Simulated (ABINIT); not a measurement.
# Excitons of GaP (F-43m): kernels and approximations

How far does the k mesh set the exciton binding of GaP (F-43m)?

Calculated with ABINIT 10.8.3; PBE and many-body steps on it, plane waves.

**1. The structure**

It takes space group F-43m (No. 216, cubic). The conventional cell has a = 5.450 Å, b = 5.450 Å, c = 5.450 Å, α = 90.00°, β = 90.00°, γ = 90.00°. Ga has 4 P at 2.36 Å nearest. Nearest to P lie 4 Ga at 2.36 Å. Farther neighbours are not listed.

The cell and positions come from the Crystallography Open Database and are kept as given unless a step says otherwise.

**2. Empty states on the mesh, 4×4×4 mesh, 112 bands**

This step: ABINIT 10.8.3; DFT, PBE, plane waves, norm-conserving pseudopotentials.

The sums over transitions need many empty states on a uniform mesh; this step solves for them.

run.abi reads:

```
acell 3*1.0 Angstrom
rprim 
  0.000000000000 2.725250000000 2.725250000000
  2.725250000000 0.000000000000 2.725250000000
  2.725250000000 2.725250000000 0.000000000000
ntypat 2
znucl 31 15
natom 2
typat 1 2
xred 
  0.000000000000 0.000000000000 0.000000000000
  0.250000000000 0.250000000000 0.250000000000
pp_dirpath "pseudos"
pseudos "Ga.upf, P.upf"
ecut 45
ngkpt 4 4 4
nshiftk 1
shiftk 0 0 0
kptopt 1
chksymbreak 0
irdden 1
istwfk *1
nband 112
prtvol 0
optdriver 6
gwr_task "HDIAGO"
paral_kgb 0
occopt 1
indata_prefix "in"
outdata_prefix "out"
tmpdata_prefix "tmp"
```

Launch:

```sh
$ OMP_NUM_THREADS=1 mpirun -n 4 abinit run.abi > log
```

Numbers of over 12 decimals in the logs are rounded to 6 here.

The log of the run:

```text
.Version 10.8.3 of ABINIT. v10.8.2 released Aug 2026.

 Symmetries : space group F-4 3 m (#216); Bravais cF (face-center cubic)
[... echo of the input left out ...]
== DATASET  1 ==================================================================
-   mpi_nproc: 4, omp_nthreads: 1 (-1 if OMP is not activated)

--- !DatasetInfo
iteration_state: {dtset: 1, }
dimensions: {natom: 2, nkpt: 8, mband: 112, nsppol: 1, nspinor: 1, nspden: 1, mpw: 3972, }
cutoff_energies: {ecut:  45.0, pawecutdg:  -1.0, }
[...]
Indirect band gap semiconductor
 Fundamental gap:     1.652 (eV)
   VBM:     5.227 (eV) at k: [ 0.0000E+00,  0.0000E+00,  0.0000E+00]
   CBM:     6.880 (eV) at k: [ 5.0000E-01,  5.0000E-01,  0.0000E+00]
 Direct gap:         1.809 (eV) at k: [ 0.0000E+00,  0.0000E+00,  0.0000E+00]

== END DATASET(S) ==============================================================
================================================================================

 -outvars: echo values of variables after computation  --------
           etotal      0.0000000000E+00
            nband         112
             nkpt           8
          spgroup         216
 [... the other variables as echoed above ...]

 Calculation completed.
```

Elapsed: 74 s, on 4 MPI ranks of Arm Neoverse V2, shared host; peak memory 3.6 GiB.

This step gave:

```yaml
gap: 1.652 eV
k_of_the_valence_top: 0, 0, 0
k_of_the_conduction_bottom: 0.5, 0.5, 0
least_direct_gap: 1.809 eV
k_points_computed: 8
lowest_point_of_the_top_converged_band_above_the_valence_top: 88.6883 eV
```

On this mesh the gap is 1.652 eV.

The density comes from a self-consistent run that is not shown.

**3. Screening, 4×4×4 mesh, 104 bands, screening to 163.3 eV**

The RPA dielectric matrix is built and inverted for each q.

This step: RPA screening on PBE, plane waves, norm-conserving pseudopotentials.

Edit run.abi of step 2 so:

```diff
@@ -20,10 +20,11 @@
 chksymbreak 0
-irdden 1
 istwfk *1
-nband 112
-prtvol 0
-optdriver 6
-gwr_task "HDIAGO"
-paral_kgb 0
 occopt 1
+irdwfk 1
+optdriver 3
+nband 104
+ecuteps 6
+inclvkb 2
+awtr 1
+symchi 1
 indata_prefix "in"
```

The log of the run:

```text
.Version 10.8.3 of ABINIT. v10.8.2 released Aug 2026.

 Symmetries : space group F-4 3 m (#216); Bravais cF (face-center cubic)
[... echo of the input left out ...]
== DATASET  1 ==================================================================
-   mpi_nproc: 4, omp_nthreads: 1 (-1 if OMP is not activated)

--- !DatasetInfo
iteration_state: {dtset: 1, }
dimensions: {natom: 2, nkpt: 8, mband: 104, nsppol: 1, nspinor: 1, nspden: 1, mpw: 3972, }
cutoff_energies: {ecut:  45.0, pawecutdg:  -1.0, }
[...]
--------------------------------------------------------------------------------
[... chi0 elements left out ...]
 For q-point:  0.000010 0.000020 0.000030
  dielectric constant =  18.1275
  dielectric constant without local fields =  19.7157

  Average fulfillment of the sum rule on Im[epsilon] for q-point    1 :     44.50  [%]
[... wings left out ...]
  q-point number  2        q = ( 0.250000, 0.000000, 0.000000) [r.l.u.]
--------------------------------------------------------------------------------
[... chi0 elements left out ...]
  Average fulfillment of the sum rule on Im[epsilon] for q-point    2 :     50.90  [%]

 [... 6 further q-points ...]
```

The job ended after 24 s (4 MPI ranks; peak memory 0.88 GiB; 94 s of CPU time).

Numbers from this step:

```
ε∞ with local fields, on this mesh, along the program's q direction : 18.13
the same without local fields                                       : 19.72
plasma frequency                                                    : 29.76 eV
plane waves in the screening matrix                                 : 181
```

Local fields lower ε∞ by 8 %. On a Γ-centred mesh this coarse the value itself is usually too large, while a short band sum pulls it down.

**4. Self-energy, 4×4×4 mesh, 104 bands, screening to 163.3 eV**

The self-energy is evaluated for the states that the input lists, and the levels follow from it, in one-shot runs by the linearised quasiparticle equation.

This step: G0W0 on PBE, plane waves, norm-conserving pseudopotentials.

Edit run.abi of step 3 so:

```diff
@@ -23,8 +23,17 @@
 irdwfk 1
-optdriver 3
+optdriver 4
 nband 104
+gwcalctyp 0
+ecutsigx 45
+symsigma 1
+nkptgw 2
+kptgw 
+  0.0000000000 0.0000000000 0.0000000000
+  0.5000000000 0.5000000000 0.0000000000
+bdgw 
+  11 17
+  12 15
 ecuteps 6
-inclvkb 2
-awtr 1
-symchi 1
+irdscr 1
+ppmodel 1
 indata_prefix "in"
```

The log of the run:

```text
.Version 10.8.3 of ABINIT. v10.8.2 released Aug 2026.

 Symmetries : space group F-4 3 m (#216); Bravais cF (face-center cubic)
[... echo of the input left out ...]
== DATASET  1 ==================================================================
-   mpi_nproc: 4, omp_nthreads: 1 (-1 if OMP is not activated)

--- !DatasetInfo
iteration_state: {dtset: 1, }
dimensions: {natom: 2, nkpt: 8, mband: 104, nsppol: 1, nspinor: 1, nspden: 1, mpw: 3972, }
cutoff_energies: {ecut:  45.0, pawecutdg:  -1.0, }
[...]
Band     E0 <VxcDFT>   SigX SigC(E0)      Z dSigC/dE  Sig(E)    E-E0       E
[...]
14   6.880  -9.776  -5.923  -3.907   0.808  -0.237  -9.820  -0.044   6.836
       15   7.048 -10.956  -6.909  -3.928   0.802  -0.247 -10.861   0.095   7.142

== END DATASET(S) ==============================================================
================================================================================

 -outvars: echo values of variables after computation  --------
           etotal      0.0000000000E+00
            nband         104
             nkpt           8
          spgroup         216
 [... the other variables as echoed above ...]

 Calculation completed.
```

The job ended after 6.9 s (4 MPI ranks; peak memory 0.8 GiB; 27 s of CPU time).

This step gave:

| Quantity | Value |
| --- | --- |
| G0W0 gap on the points computed | 2.217 eV |
| starting gap on the mesh | 1.652 eV |
| k of the valence top | 0, 0, 0 |
| k of the conduction bottom | 0.5, 0.5, 0 |
| least direct G0W0 gap on the computed points | 2.671 eV |

The gap on the mesh goes from 1.65 eV to 2.22 eV, a correction of +0.56 eV.

The gap opens by 0.565 eV; the next steps shift the empty bands rigidly by 0.862 eV, the correction at the start's least direct gap.

**5. Dielectric constant by perturbation theory**

The response to a uniform field gives ε∞, a yardstick for the screening that GW builds on its mesh.

This step: DFT, PBE, linear response to an electric field, plane waves, norm-conserving pseudopotentials.

run.abi reads:

```
acell 3*1.0 Angstrom
rprim 
  0.000000000000 2.725250000000 2.725250000000
  2.725250000000 0.000000000000 2.725250000000
  2.725250000000 2.725250000000 0.000000000000
ntypat 2
znucl 31 15
natom 2
typat 1 2
xred 
  0.000000000000 0.000000000000 0.000000000000
  0.250000000000 0.250000000000 0.250000000000
pp_dirpath "pseudos"
pseudos "Ga.upf, P.upf"
ecut 45
ngkpt 8 8 8
nshiftk 1
shiftk 0.5 0.5 0.5
chksymbreak 0
ndtset 3
nband 13
occopt 1
istwfk *1
nstep 60
tolwfr1 1e-18
iscf2 -3
rfelfd2 2
kptopt2 2
getwfk2 1
tolwfr2 1e-18
rfelfd3 3
kptopt3 2
getwfk3 1
getddk3 2
tolvrs3 1e-08
rfdir 1 1 1
nqpt2 1
nqpt3 1
qpt 0 0 0
prtwf3 0
prtden 0
optforces1 0
optstress1 0
kptopt1 1
indata_prefix "in"
outdata_prefix "out"
tmpdata_prefix "tmp"
```

The log of the run:

```text
.Version 10.8.3 of ABINIT. v10.8.2 released Aug 2026.

 DATASET    1 : space group F-4 3 m (#216); Bravais cF (face-center cubic)
[... echo of the input left out ...]
== DATASET  1 ==================================================================
-   mpi_nproc: 4, omp_nthreads: 1 (-1 if OMP is not activated)

--- !DatasetInfo
iteration_state: {dtset: 1, }
dimensions: {natom: 2, nkpt: 60, mband: 13, nsppol: 1, nspinor: 1, nspden: 1, mpw: 3959, }
cutoff_energies: {ecut:  45.0, pawecutdg:  -1.0, }
[...]
(from electric field response)
   if specified in the inputs, charge neutrality has been imposed
     j1       j2             matrix element
  dir pert dir pert     real part    imaginary part

[...]
2    2   3    4         0.0000000000         0.0000000000
   3    2   3    4        -2.1797420107         0.0000000000

== END DATASET(S) ==============================================================
================================================================================

 -outvars: echo values of variables after computation  --------
          spgroup         216
 [... the other variables as echoed above ...]

 Calculation completed.
```

Wall time 8.8 min (4 MPI ranks); peak memory 0.99 GiB.

The field response gives a mean ε∞ of 10.66, which the model screening below takes as its input.

**6. Excitons**

Optical absorption needs the electron-hole interaction, solved here in a basis of vertical transitions on the mesh.

This step: Bethe-Salpeter equation on PBE with a scissors shift, plane waves, norm-conserving pseudopotentials.

run.abi reads:

```
acell 3*1.0 Angstrom
rprim 
  0.000000000000 2.725250000000 2.725250000000
  2.725250000000 0.000000000000 2.725250000000
  2.725250000000 2.725250000000 0.000000000000
ntypat 2
znucl 31 15
natom 2
typat 1 2
xred 
  0.000000000000 0.000000000000 0.000000000000
  0.250000000000 0.250000000000 0.250000000000
pp_dirpath "pseudos"
pseudos "Ga.upf, P.upf"
ecut 45
ngkpt 4 4 4
nshiftk 1
shiftk 0 0 0
kptopt 1
chksymbreak 0
istwfk *1
occopt 1
irdwfk 1
optdriver 99
bs_calctype 1
mbpt_sciss 0.862 eV
bs_loband 11
nband 15
bs_exchange_term 1
bs_coulomb_term 11
bs_coupling 0
bs_algorithm 1
bs_freq_mesh 0 6 0.05 eV
zcut 0.1 eV
ecuteps 3
ecutwfn 22.5
inclvkb 2
irdscr 1
indata_prefix "in"
outdata_prefix "out"
tmpdata_prefix "tmp"
```

The log of the run:

```text
.Version 10.8.3 of ABINIT. v10.8.2 released Aug 2026.

 Symmetries : space group F-4 3 m (#216); Bravais cF (face-center cubic)
[... echo of the input left out ...]
== DATASET  1 ==================================================================
-   mpi_nproc: 4, omp_nthreads: 1 (-1 if OMP is not activated)

--- !DatasetInfo
iteration_state: {dtset: 1, }
dimensions: {natom: 2, nkpt: 8, mband: 15, nsppol: 1, nspinor: 1, nspden: 1, mpw: 1411, }
cutoff_energies: {ecut:  22.5, pawecutdg:  -1.0, }
electrons: {nelect:   2.60000000E+01, charge:   0.00000000E+00, occopt:   1.00000000E+00, tsmear:   1.00000000E-02, }

 Exciton: Calculation of dielectric properties by solving the Bethe-Salpeter equation
 in frequency domain and reciprocal space on a transitions basis set.
 Based on a program developed by L. Reining, V. Olevano, F. Sottile,
 S. Albrecht, and G. Onida. Incorporated in ABINIT by M. Giantomassi.

.Using double precision arithmetic ; gwpc =  8

[... cell and pseudopotentials left out ...]
--------------------------------------------------------------------------------

 ==== K-mesh for the wavefunctions ====
 Number of points in the irreducible wedge :     8
[... list of points left out ...]
 Together with 24 symmetry operations and time-reversal symmetry
 yields    64 points in the full Brillouin Zone.

 ==== Q-mesh for the screening function ====
 Number of points in the irreducible wedge :     8
[... list of points left out ...]
 Together with 24 symmetry operations and time-reversal symmetry
 yields    64 points in the full Brillouin Zone.

 vcoul_init : cutoff-mode = AUXILIARY_FUNCTION
 q-points for optical limit:   1
     1)      0.000010    0.000020    0.000030
 setmesh: FFT mesh size selected  =    24x   24x   24
          total number of points  =        13824

 ==== Fundamental parameters for the solution of the Bethe-Salpeter equation: ====
 Algorithm: Direct diagonalization.
 Dimension of the v, W matrices,  npweps  = 65
 Cutoff for the wavefunctions,    npwwfn  = 1411
 Number of k-points in the IBZ,   nkibz   = 8
 Highest empty band included,     nband   = 15
 === Spin UP ===
 Number of resonant transitions          384
 Lowest occupied state                   11
 Highest occupied state                  13
 Lowest unoccupied state                 14
 Highest unoccupied state                15
 Minimum frequency [eV]           Emin    =   0.00
 Maximum frequency [eV]           Emax    =   6.00
 Frequency step [eV]              dE      =   0.05
 Lorentzian broadening [eV]       eta     =   0.10
 RPA L0 with KS energies and KS wavefunctions
 Scissors operator energy [eV] =          0.86
 Local fields effects (v term) included
 Excitonic effects (W term) included
 Full W_GG' included
 W is read from an external SCR file
 Resonant-only calculation (Hermitian case)

 Calculating epsilon_Macro(q-->0,w), along the following directions:
 q = (  0.946444  0.000000  0.000000) [r.l.u.]
 q = (  0.000000  0.946444  0.000000) [r.l.u.]
 q = (  0.000000  0.000000  0.946444) [r.l.u.]
 q = (  0.000000  0.819644  0.819644) [r.l.u.]
 q = (  0.819644  0.000000  0.819644) [r.l.u.]
 q = (  0.819644  0.819644  0.000000) [r.l.u.]
 Number of electrons calculated from density =   25.6824; Expected =   26.0000
 average of density, n =  0.094013
 r_s =    1.3643
 omega_plasma =   29.5767 [eV]

. Writing resonant excitonic Hamiltonian on file out_BSR; file size=   0.00 [Gb].
 Direct diagonalization of the resonant excitonic Hamiltonian, Matrix size= 384
. Using LAPACK sequential version.
 Excitonic eigenvalues in eV up to n=   32
   2.52064   2.52124   2.52139   3.39669   3.40807   3.40840   3.43423   3.44587
   3.44697   3.48857   3.48880   3.50786   3.50797   3.53507   3.53539   3.53544
   3.54148   3.54156   3.54160   3.54229   3.54231   3.55670   3.55837   3.55861
   3.56035   3.56201   3.56241   4.54691   4.54742   4.56070   4.57070   4.57230

 First excitonic eigenvalue=    2.52 [eV]
 Last  excitonic eigenvalue=   12.38 [eV]

 GW  direct gap       2.67  0.00 [eV]
 EXC direct gap       2.52  0.00 [eV]
 EXC binding energy   0.15  0.00 [eV]

 Excitonic eigenvalues up to the GW energy gap [eV]
  1 (  2.52  0.00)
  2 (  2.52  0.00)
  3 (  2.52  0.00)

 Macroscopic dielectric function:
 omega [eV] <KS_RPA_nlf>  <GW_RPA_nlf>  <BSE>
   0.0000  18.3635   0.0000  14.5956   0.0000  16.1100   0.0000
   0.0500  18.3688   0.0214  14.5978   0.0089  16.1131   0.0125
   0.1000  18.3848   0.0430  14.6045   0.0179  16.1225   0.0251
   0.1500  18.4115   0.0648  14.6156   0.0268  16.1381   0.0377
   0.2000  18.4491   0.0869  14.6312   0.0359  16.1600   0.0504
   0.2500  18.4978   0.1096  14.6514   0.0450  16.1883   0.0633
   0.3000  18.5580   0.1329  14.6761   0.0543  16.2231   0.0764
   0.3500  18.6298   0.1570  14.7055   0.0637  16.2645   0.0898
   0.4000  18.7138   0.1821  14.7396   0.0733  16.3126   0.1035
   0.4500  18.8106   0.2083  14.7785   0.0830  16.3675   0.1175

 Writing KS-RPA macroscopic dielectric function without local fields to file: out_RPA_NLF_MDF
 Writing GW-RPA macroscopic dielectric function without local fields to file: out_GW_NLF_MDF
 Writing EXC Macroscopic dielectric function to file: out_EXC_MDF

== END DATASET(S) ==============================================================
================================================================================

 -outvars: echo values of variables after computation  --------
           etotal      0.0000000000E+00
            nband          15
             nkpt           8
          spgroup         216
 [... the other variables as echoed above ...]

 Calculation completed.
```

It took 5.6 s on 4 MPI ranks; peak memory 0.31 GiB; 22 s of CPU time.

Numbers from this step:

```
direct gap of the transition levels                            : 2.671 eV
transitions in the window                                      : 384
first strong exciton (over a fiftieth of the strongest listed) : 2.521 eV
lowest state                                                   : 2.521 eV
binding of the lowest state below the direct gap               : 0.1504 eV
Coulomb term of one mesh cell                                  : 0.1643 eV
```

The binding is 0.92 times the screened Coulomb term of one mesh cell (0.16 eV), so it is not shown settled.

The lowest state lies at 2.521 eV, 0.150 eV under the direct gap.

Lines within 3 meV are set at the lowest of them, and the highest group, which the list may cut short, is left out. Exciton lines, with heights relative to the strongest:

```csv
position (eV),lines merged,"oscillator strength, relative"
2.521,3,63
3.397,1,61
3.408,2,100
3.434,1,0.0
3.446,2,4.4
3.489,2,15
3.508,2,2.8
```

The ε₂ has structure finer than the step of the table below, so its rows give means over 0.2 eV, whole bins alone (the curve runs from 0 to 5.95 eV). Peaks (eV: height): BSE 2.50: 38.4, 3.40: 108, 4.60: 28.8, 5.05: 58.6; no electron-hole interaction 2.65: 25.9, 3.65: 96.8, 4.75: 28.7, 5.35: 84.5; Kohn-Sham, no shift 1.80: 26.8, 2.80: 98.4, 3.85: 28.9, 4.50: 82.7, 5.40: 19.8.

Mean over the three Cartesian directions of q; broadening 0.1 eV; transition window only. Limits: finite bands, cutoff and mesh; no spin-orbit coupling; coarse k mesh; exciton not shown settled in the k mesh. The ε₂ by photon energy; means over each step:

```csv
photon energy (eV),BSE,no electron-hole interaction,"Kohn-Sham, no shift"
0.2,0.0507,0.0359,0.0873
0.4,0.104,0.0734,0.183
0.6,0.163,0.114,0.298
0.8,0.232,0.160,0.451
1.0,0.316,0.214,0.683
1.2,0.427,0.282,1.10
1.4,0.580,0.370,2.10
1.6,0.813,0.493,6.43
1.8,1.21,0.682,21.2
2.0,2.05,1.01,8.38
2.2,4.59,1.73,4.70
2.4,19.4,4.24,7.27
2.6,26.1,18.0,24.3
2.8,8.15,13.1,77.3
3.0,8.66,4.93,24.9
3.2,25.7,5.92,7.67
3.4,86.4,15.2,5.06
3.6,32.7,67.9,6.78
3.8,9.05,42.2,20.9
4.0,5.05,10.1,17.5
4.2,4.95,5.40,24.2
4.4,10.9,5.66,70.0
4.6,24.4,14.9,43.9
4.8,17.6,21.9,10.4
5.0,47.8,17.3,5.28
5.2,43.3,55.9,6.63
5.4,13.1,62.3,15.9
5.6,4.77,15.1,7.30
5.8,3.50,6.05,7.12
```

(Part 1 of 3 ends here.)

[Paths, hosts, dates, memory and timing lines, banners, echoed tables and standing remarks are left out of the program output.]

[Logs are printed without paths, hosts, clocks, repeated set-up lines and the standing remarks that a program may print on its own settings, such as how far it seeks lower states.]

[Runs of the session that timed out or met a known fault of the program may be left out.]

[Hosts, paths, dates, database ids (printed as entryN), source tags and the programs' standing remarks are cut or masked in the printed files.]

[G0W0 gaps are taken among the corrected bands and points alone; a level outside them can change the order at an edge.]

[Where the unnamed code stands beside ABINIT at settings called matched, ABINIT's density can come from a denser mesh and the files from another edition; pairs whose starting gaps differed by over 0.03 eV were left out, so agreement reads better than it is.]
